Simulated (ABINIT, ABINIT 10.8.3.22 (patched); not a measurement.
**CsH (Pm-3m): making up for missing bands**

Wanted: gap and time of CsH (Pm-3m) with truncated and completed band sums.

Method: LDA and many-body steps on it, plane waves, in ABINIT 10.8.3.22 (patched build).

## (1) Set-up

It takes space group Pm-3m (No. 221, cubic). The conventional cell has a = 3.818 Å, b = 3.818 Å, c = 3.818 Å, α = 90.00°, β = 90.00°, γ = 90.00°. Nearest to Cs lie 8 H at 3.31 Å. Nearest to H lie 8 Cs at 3.31 Å. Farther neighbours are not listed.

The cell and positions are those that the Materials Project relaxed with its own functionals (PBE, PBE+U or r2SCAN), kept fixed. Spin-orbit coupling is left out unless a step names it.

## (2) Empty states on the mesh, 4×4×4 mesh, 51 bands

This step: ABINIT 10.8.3.22 (patched build); DFT, LDA, plane waves, norm-conserving pseudopotentials.

The sums over transitions need many empty states on a uniform mesh; this step solves for them.

File run.abi:

```
acell 3*1.0 Angstrom
rprim 
  3.818408540000 0.000000000000 0.000000000000
  0.000000000000 3.818408540000 0.000000000000
  0.000000000000 0.000000000000 3.818408540000
ntypat 2
znucl 55 1
natom 2
typat 1 2
xred 
  0.000000000000 0.000000000000 0.000000000000
  0.500000000000 0.500000000000 0.500000000000
pp_dirpath "pseudos"
pseudos "Cs.upf, H.upf"
ecut 31
ngkpt 4 4 4
nshiftk 1
shiftk 0 0 0
kptopt 1
chksymbreak 0
iscf -2
irdden 1
istwfk *1
nband 51
nbdbuf 4
tolwfr 1e-09
nstep 60
prtvol 0
indata_prefix "in"
outdata_prefix "out"
tmpdata_prefix "tmp"
```

Started as:

```sh
$ abinit run.abi > log
```

Numbers of over 12 decimals in the logs are rounded to 6 here.

What it wrote:

```text
.Version 10.8.3.22 of ABINIT. v10.8.2 released Aug 2026.

 Symmetries : space group Pm -3 m (#221); Bravais cP (primitive cubic)
[... echo of the input left out ...]
== DATASET  1 ==================================================================
-   mpi_nproc: 1, omp_nthreads: -1 (-1 if OMP is not activated)

--- !DatasetInfo
iteration_state: {dtset: 1, }
dimensions: {natom: 2, nkpt: 10, mband: 51, nsppol: 1, nspinor: 1, nspden: 1, mpw: 3136, }
cutoff_energies: {ecut:  31.0, pawecutdg:  -1.0, }
[...]
0.97717    1.13198    1.13198    1.14595    1.33458    1.33458    1.33458    1.36430
   1.55041    1.55041    1.55041    1.61818    1.62340    1.62340    1.62868    1.62868
   1.62868    1.67983    1.67983
 prteigrs : prtvol=0 or 1, do not print more k-points.

== END DATASET(S) ==============================================================
================================================================================

 -outvars: echo values of variables after computation  --------
            nband          51
             nkpt          10
          spgroup         221
 [... the other variables as echoed above ...]

 Calculation completed.
```

Run time: 24 s. Hardware: 1 MPI rank of Arm Neoverse V2, shared host; peak memory 0.08 GiB.

This step gave:

* gap: 2.297 eV
* k of the valence top: 0.5, 0.5, 0.5
* k of the conduction bottom: 0.5, 0, 0
* least direct gap: 2.488 eV
* k points computed: 10
* lowest point of the top converged band, above the valence top: 37.77 eV

On this mesh the gap is 2.297 eV.

The density comes from a self-consistent run that is not shown.

## (3) Screening, 4×4×4 mesh, 47 bands, screening to 122.5 eV

The RPA dielectric matrix is built and inverted for each q.

This step: RPA screening on LDA, plane waves, norm-conserving pseudopotentials.

Edit run.abi of step 2 so:

```diff
@@ -20,10 +20,11 @@
 chksymbreak 0
-iscf -2
-irdden 1
 istwfk *1
-nband 51
-nbdbuf 4
-tolwfr 1e-09
-nstep 60
-prtvol 0
+occopt 1
+irdwfk 1
+optdriver 3
+nband 47
+ecuteps 4.5
+inclvkb 2
+awtr 1
+symchi 1
 indata_prefix "in"
```

Started as:

```sh
$ abinit run.abi > log
```

What it wrote:

```text
.Version 10.8.3.22 of ABINIT. v10.8.2 released Aug 2026.

 Symmetries : space group Pm -3 m (#221); Bravais cP (primitive cubic)
[... echo of the input left out ...]
== DATASET  1 ==================================================================
-   mpi_nproc: 1, omp_nthreads: -1 (-1 if OMP is not activated)

--- !DatasetInfo
iteration_state: {dtset: 1, }
dimensions: {natom: 2, nkpt: 10, mband: 47, nsppol: 1, nspinor: 1, nspden: 1, mpw: 3136, }
cutoff_energies: {ecut:  31.0, pawecutdg:  -1.0, }
electrons: {nelect:   1.00000000E+01, charge:   0.00000000E+00, occopt:   1.00000000E+00, tsmear:   1.00000000E-02, }

 SCREENING: Calculation of the susceptibility and dielectric matrices

 Based on a program developped by R.W. Godby, V. Olevano, G. Onida, and L. Reining.
 Incorporated in ABINIT by V. Olevano, G.-M. Rignanese, and M. Torrent.
.Using double precision arithmetic ; gwpc =  8

[... cell and pseudopotentials left out ...]
--------------------------------------------------------------------------------

 ==== K-mesh for the wavefunctions ====
 Number of points in the irreducible wedge :    10
[... list of points left out ...]
 Together with 48 symmetry operations and time-reversal symmetry
 yields    64 points in the full Brillouin Zone.

 ==== Q-mesh for the screening function ====
 Number of points in the irreducible wedge :    10
[... list of points left out ...]
 Together with 48 symmetry operations and time-reversal symmetry
 yields    64 points in the full Brillouin Zone.

 setmesh: FFT mesh size selected  =    25x   25x   25
          total number of points  =        15625

 vcoul_init : cutoff-mode = AUXILIARY_FUNCTION
 q-points for optical limit:   1
     1)      0.000010    0.000020    0.000030

- screening: taking advantage of time-reversal symmetry
- Maximum band index for partially occupied states nbvw = 5
- Remaining bands to be divided among processors   nbcw = 42
- Number of bands treated by each node ~42

 Number of electrons calculated from density =   10.0000; Expected =   10.0000
 average of density, n =  0.026617
 r_s =    2.0777
 omega_plasma =   15.7374 [eV]

 calculating chi0 at frequencies [eV] :
  1    0.000000E+00    0.000000E+00
  2    0.000000E+00    1.573743E+01

--------------------------------------------------------------------------------
  q-point number  1        q = ( 0.000000, 0.000000, 0.000000) [r.l.u.]
--------------------------------------------------------------------------------
[... chi0 elements left out ...]
 For q-point:  0.000010 0.000020 0.000030
  dielectric constant =   3.8346
  dielectric constant without local fields =   4.3581

  Average fulfillment of the sum rule on Im[epsilon] for q-point    1 :     72.60  [%]
[... wings left out ...]
  q-point number  2        q = ( 0.250000, 0.000000, 0.000000) [r.l.u.]
--------------------------------------------------------------------------------
[... chi0 elements left out ...]
  Average fulfillment of the sum rule on Im[epsilon] for q-point    2 :     96.11  [%]

 [... 8 further q-points ...]
```

It took 14 s on 1 MPI rank; peak memory 0.21 GiB.

This step gave:

| Item | Value |
| --- | --- |
| ε∞ with local fields, on this mesh, along the program's q direction | 3.835 |
| the same without local fields | 4.358 |
| plasma frequency | 15.74 eV |
| plane waves in the screening matrix | 171 |

Local fields lower ε∞ by 12 %. On a Γ-centred mesh this coarse the value itself is usually too large, while a short band sum pulls it down.

## (4) 47 bands

The self-energy is evaluated for the states that the input lists, and the levels follow from it, in one-shot runs by the linearised quasiparticle equation.

This step: G0W0 on LDA, plane waves, norm-conserving pseudopotentials.

Edit run.abi of step 3 so:

```diff
@@ -23,8 +23,19 @@
 irdwfk 1
-optdriver 3
+optdriver 4
 nband 47
+gwcalctyp 0
+ecutsigx 31
+symsigma 1
+nkptgw 3
+kptgw 
+  0.5000000000 0.5000000000 0.5000000000
+  0.5000000000 0.0000000000 0.0000000000
+  0.0000000000 0.0000000000 0.0000000000
+bdgw 
+  2 8
+  3 7
+  2 7
 ecuteps 4.5
-inclvkb 2
-awtr 1
-symchi 1
+irdscr 1
+ppmodel 1
 indata_prefix "in"
```

Started as:

```sh
$ abinit run.abi > log
```

What it wrote:

```text
.Version 10.8.3.22 of ABINIT. v10.8.2 released Aug 2026.

 Symmetries : space group Pm -3 m (#221); Bravais cP (primitive cubic)
[... echo of the input left out ...]
== DATASET  1 ==================================================================
-   mpi_nproc: 1, omp_nthreads: -1 (-1 if OMP is not activated)

--- !DatasetInfo
iteration_state: {dtset: 1, }
dimensions: {natom: 2, nkpt: 10, mband: 47, nsppol: 1, nspinor: 1, nspden: 1, mpw: 3136, }
cutoff_energies: {ecut:  31.0, pawecutdg:  -1.0, }
electrons: {nelect:   1.00000000E+01, charge:   0.00000000E+00, occopt:   1.00000000E+00, tsmear:   1.00000000E-02, }

 SIGMA: Calculation of the GW corrections

 Based on a program developped by R.W. Godby, V. Olevano, G. Onida, and L. Reining.
 Incorporated in ABINIT by V. Olevano, G.-M. Rignanese, and M. Torrent.
.Using double precision arithmetic ; gwpc =  8

[... cell and pseudopotentials left out ...]
--------------------------------------------------------------------------------

 ==== K-mesh for the wavefunctions ====
 Number of points in the irreducible wedge :    10
[... list of points left out ...]
 Together with 48 symmetry operations and time-reversal symmetry
 yields    64 points in the full Brillouin Zone.

 ==== Q-mesh for screening function ====
 Number of points in the irreducible wedge :    10
[... list of points left out ...]
 Together with 48 symmetry operations and time-reversal symmetry
 yields    64 points in the full Brillouin Zone.

 vcoul_init : cutoff-mode = AUXILIARY_FUNCTION
 q-points for optical limit:   1
     1)      0.000010    0.000020    0.000030
 setmesh: FFT mesh size selected  =    40x   40x   40
          total number of points  =        64000

 Number of electrons calculated from density =   10.0000; Expected =   10.0000
 average of density, n =  0.026617
 r_s =    2.0777
 omega_plasma =   15.7374 [eV]

 === KS Band Gaps ===
  >>>> For spin  1
   Minimum direct gap =   2.4881 [eV], located at k-point      :   0.5000  0.5000  0.5000
   Fundamental gap    =   2.2974 [eV], Top of valence bands at :   0.5000  0.5000  0.5000
                                       Bottom of conduction at :   0.5000  0.0000  0.0000
 SIGMA fundamental parameters:
 PLASMON POLE MODEL  1
 number of plane-waves for SigmaX                 3071
 number of plane-waves for SigmaC and W            171
 number of plane-waves for wavefunctions          3071
 number of bands                                    47
 number of independent spin polarizations            1
 number of spinorial components                      1
 number of k-points in IBZ                          10
 number of q-points in IBZ                          10
 number of symmetry operations                      48
 number of k-points in BZ                           64
 number of q-points in BZ                           64
 number of frequencies for dSigma/dE                 9
 frequency step for dSigma/dE [eV]                0.25
 number of omega for Sigma on real axis              0
 max omega for Sigma on real axis  [eV]           0.00
 zcut for avoiding poles [eV]                     0.10

 EPSILON^-1 parameters (SCR file):
 dimension of the eps^-1 matrix on file            171
 dimension of the eps^-1 matrix used               171
 number of plane-waves for wavefunctions          3071
 number of bands                                    47
 number of q-points in IBZ                          10
 number of frequencies                               2
 number of real frequencies                          1
 number of imag frequencies                          1

 matrix elements of self-energy operator (all in [eV])

 Perturbative Calculation

--- !SelfEnergy_ee
iteration_state: {dtset: 1, }
kpoint     : [   0.500,    0.500,    0.500, ]
spin       : 1
KS_gap     :    2.488
QP_gap     :    4.417
Delta_QP_KS:    1.929
data: !SigmaeeData |
     Band     E0 <VxcDFT>   SigX SigC(E0)      Z dSigC/dE  Sig(E)    E-E0       E
        2  -6.265 -12.525 -17.202   2.877   0.772  -0.295 -13.915  -1.390  -7.655
        3  -6.265 -12.525 -17.202   2.877   0.772  -0.295 -13.915  -1.390  -7.655
        4  -6.265 -12.525 -17.202   2.877   0.772  -0.295 -13.915  -1.390  -7.655
        5   2.652  -9.762 -12.821   1.710   0.771  -0.297 -10.803  -1.040   1.612
        6   5.141  -7.818  -3.689  -3.051   0.824  -0.214  -6.930   0.888   6.029
        7   5.141  -7.818  -3.689  -3.051   0.824  -0.214  -6.930   0.888   6.029
[...]
--- !SelfEnergy_ee
iteration_state: {dtset: 1, }
kpoint     : [   0.500,    0.000,    0.000, ]
spin       : 1
KS_gap     :    2.559
QP_gap     :    4.576
Delta_QP_KS:    2.017
data: !SigmaeeData |
     Band     E0 <VxcDFT>   SigX SigC(E0)      Z dSigC/dE  Sig(E)    E-E0       E
[...]
--- !SelfEnergy_ee
iteration_state: {dtset: 1, }
kpoint     : [   0.000,    0.000,    0.000, ]
spin       : 1
KS_gap     :    5.220
QP_gap     :    7.444
Delta_QP_KS:    2.224
data: !SigmaeeData |
     Band     E0 <VxcDFT>   SigX SigC(E0)      Z dSigC/dE  Sig(E)    E-E0       E
[...]
5   0.539  -8.712 -12.293   2.132   0.764  -0.309  -9.819  -1.106  -0.568
        6   5.759  -8.498  -3.789  -3.344   0.819  -0.221  -7.380   1.117   6.876
        7   5.759  -8.498  -3.789  -3.344   0.819  -0.221  -7.380   1.117   6.876

== END DATASET(S) ==============================================================
================================================================================

 -outvars: echo values of variables after computation  --------
           etotal      0.0000000000E+00
            nband          47
             nkpt          10
          spgroup         221
 [... the other variables as echoed above ...]

 Calculation completed.
```

It took 14 s on 1 MPI rank; peak memory 0.23 GiB.

Numbers from this step:

```yaml
g0w0_gap_on_the_points_computed: 4.278 eV
starting_gap_on_the_mesh: 2.297 eV
k_of_the_valence_top: 0.5, 0.5, 0.5
k_of_the_conduction_bottom: 0.5, 0, 0
z_at_the_valence_top: 0.771
z_at_the_conduction_bottom: 0.826
least_direct_g0w0_gap_on_the_computed_points: 4.417 eV
```

The gap on the mesh goes from 2.30 eV to 4.28 eV, a correction of +1.98 eV.

## (5) Screening, 4×4×4 mesh, 13 bands, screening to 122.5 eV

This step: RPA screening on LDA, plane waves, norm-conserving pseudopotentials.

Edit run.abi of step 4 so:

```diff
@@ -23,19 +23,8 @@
 irdwfk 1
-optdriver 4
-nband 47
-gwcalctyp 0
-ecutsigx 31
-symsigma 1
-nkptgw 3
-kptgw 
-  0.5000000000 0.5000000000 0.5000000000
-  0.5000000000 0.0000000000 0.0000000000
-  0.0000000000 0.0000000000 0.0000000000
-bdgw 
-  2 8
-  3 7
-  2 7
+optdriver 3
+nband 13
 ecuteps 4.5
-irdscr 1
-ppmodel 1
+inclvkb 2
+awtr 1
+symchi 1
 indata_prefix "in"
```

Started as:

```sh
$ abinit run.abi > log
```

What it wrote:

```text
.Version 10.8.3.22 of ABINIT. v10.8.2 released Aug 2026.

 Symmetries : space group Pm -3 m (#221); Bravais cP (primitive cubic)
[... echo of the input left out ...]
== DATASET  1 ==================================================================
-   mpi_nproc: 1, omp_nthreads: -1 (-1 if OMP is not activated)

--- !DatasetInfo
iteration_state: {dtset: 1, }
dimensions: {natom: 2, nkpt: 10, mband: 13, nsppol: 1, nspinor: 1, nspden: 1, mpw: 3136, }
cutoff_energies: {ecut:  31.0, pawecutdg:  -1.0, }
electrons: {nelect:   1.00000000E+01, charge:   0.00000000E+00, occopt:   1.00000000E+00, tsmear:   1.00000000E-02, }

 SCREENING: Calculation of the susceptibility and dielectric matrices

 Based on a program developped by R.W. Godby, V. Olevano, G. Onida, and L. Reining.
 Incorporated in ABINIT by V. Olevano, G.-M. Rignanese, and M. Torrent.
.Using double precision arithmetic ; gwpc =  8

[... cell and pseudopotentials left out ...]
--------------------------------------------------------------------------------

 ==== K-mesh for the wavefunctions ====
 Number of points in the irreducible wedge :    10
[... list of points left out ...]
 Together with 48 symmetry operations and time-reversal symmetry
 yields    64 points in the full Brillouin Zone.

 ==== Q-mesh for the screening function ====
 Number of points in the irreducible wedge :    10
[... list of points left out ...]
 Together with 48 symmetry operations and time-reversal symmetry
 yields    64 points in the full Brillouin Zone.

 setmesh: FFT mesh size selected  =    25x   25x   25
          total number of points  =        15625

 vcoul_init : cutoff-mode = AUXILIARY_FUNCTION
 q-points for optical limit:   1
     1)      0.000010    0.000020    0.000030

- screening: taking advantage of time-reversal symmetry
- Maximum band index for partially occupied states nbvw = 5
- Remaining bands to be divided among processors   nbcw = 8
- Number of bands treated by each node ~8

 Number of electrons calculated from density =   10.0000; Expected =   10.0000
 average of density, n =  0.026617
 r_s =    2.0777
 omega_plasma =   15.7374 [eV]

 calculating chi0 at frequencies [eV] :
  1    0.000000E+00    0.000000E+00
  2    0.000000E+00    1.573743E+01

--------------------------------------------------------------------------------
  q-point number  1        q = ( 0.000000, 0.000000, 0.000000) [r.l.u.]
--------------------------------------------------------------------------------
[... chi0 elements left out ...]
 For q-point:  0.000010 0.000020 0.000030
  dielectric constant =   3.7956
  dielectric constant without local fields =   4.2817

  Average fulfillment of the sum rule on Im[epsilon] for q-point    1 :     26.87  [%]
[... wings left out ...]
  q-point number  2        q = ( 0.250000, 0.000000, 0.000000) [r.l.u.]
--------------------------------------------------------------------------------
[... chi0 elements left out ...]
  Average fulfillment of the sum rule on Im[epsilon] for q-point    2 :     72.21  [%]

 [... 8 further q-points ...]
```

Wall time 3.9 s (1 MPI rank); peak memory 0.13 GiB.

Numbers from this step:

| Item | Value |
| --- | --- |
| ε∞ with local fields, on this mesh, along the program's q direction | 3.796 |
| the same without local fields | 4.282 |
| plasma frequency | 15.74 eV |
| plane waves in the screening matrix | 171 |

[end of part 1 of 2]

[Paths, hosts, dates, memory and timing lines, banners, echoed tables and standing remarks are left out of the program output.]

[Logs are printed without paths, hosts, clocks, repeated set-up lines and the standing remarks that a program may print on its own settings, such as how far it seeks lower states.]

[Runs of the session that timed out or met a known fault of the program may be left out.]

[Hosts, paths, dates, database ids (printed as entryN), source tags and the programs' standing remarks are cut or masked in the printed files.]

[G0W0 gaps are taken among the corrected bands and points alone; a level outside them can change the order at an edge.]

[Where the unnamed code stands beside ABINIT at settings called matched, ABINIT's density can come from a denser mesh and the files from another edition; pairs whose starting gaps differed by over 0.03 eV were left out, so agreement reads better than it is.]
